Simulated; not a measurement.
Entries from a set of simulations; values are calculated unless marked as measured.

### Lattice dynamics of Ra (Im-3m, 1 atom in the cell)

Symmetry: Im-3m, No. 229, cubic system. The conventional cell has a = 5.148 Å, b = 5.148 Å, c = 5.148 Å, α = 90.00°, β = 90.00°, γ = 90.00°. Nearest to Ra lie 8 Ra at 4.46 Å.

* method: DFT PBEsol, scalar-relativistic, plane waves, PAW
* program: unnamed code
* settings of one run: cutoff 540 eV, 12×12×12 k-mesh, 4×4×4 q-mesh, Methfessel-Paxton occupations, smearing width 0.2 eV
* cost: 3 runs, 55 s in all on 8 threads of AMD EPYC 9R45, shared host (the runs of this entry)
* notes: The volume was held at that of the database entry and not relaxed, so the modes belong to a cell under -0.38 GPa at this level. With no gap, or one that is small against the smearing, the frequencies hang on the k mesh and the smearing, most of all near Kohn anomalies. Spin-orbit coupling is left out, which can matter for the heavy elements here. These are harmonic frequencies at zero temperature: anharmonic shifts, linewidths and thermal expansion are left out.
* space group (within 0.01 Å): Im-3m
* volume per atom: 68.2 Å³
* electronic character: no gap on this mesh
* lowest mode on the q mesh (acoustic modes at Γ apart): 11.1 cm⁻¹
* highest frequency on the path or at a solved wavevector: 58.4 cm⁻¹
* zero-point energy per atom: 7.3 meV
* heat capacity at 300 K: 24.9 J/(mol atoms K)
* vibrational entropy at 300 K: 68.5 J/(mol atoms K)
* Debye temperature (second moment): 77 K
* imaginary modes on the 4×4×4 q mesh: none

The structure is a minimum as far as tested: no mode is imaginary at the 8 irreducible wavevectors of the 4×4×4 mesh, and the softest away from the acoustic zeros lies at 11 cm⁻¹. The volume was held at that of the database entry and not relaxed, so the modes belong to a cell under -0.38 GPa at this level.

[Hosts, paths, dates, database ids (printed as entryN), source tags and the programs' standing remarks are cut or masked in the printed files.]
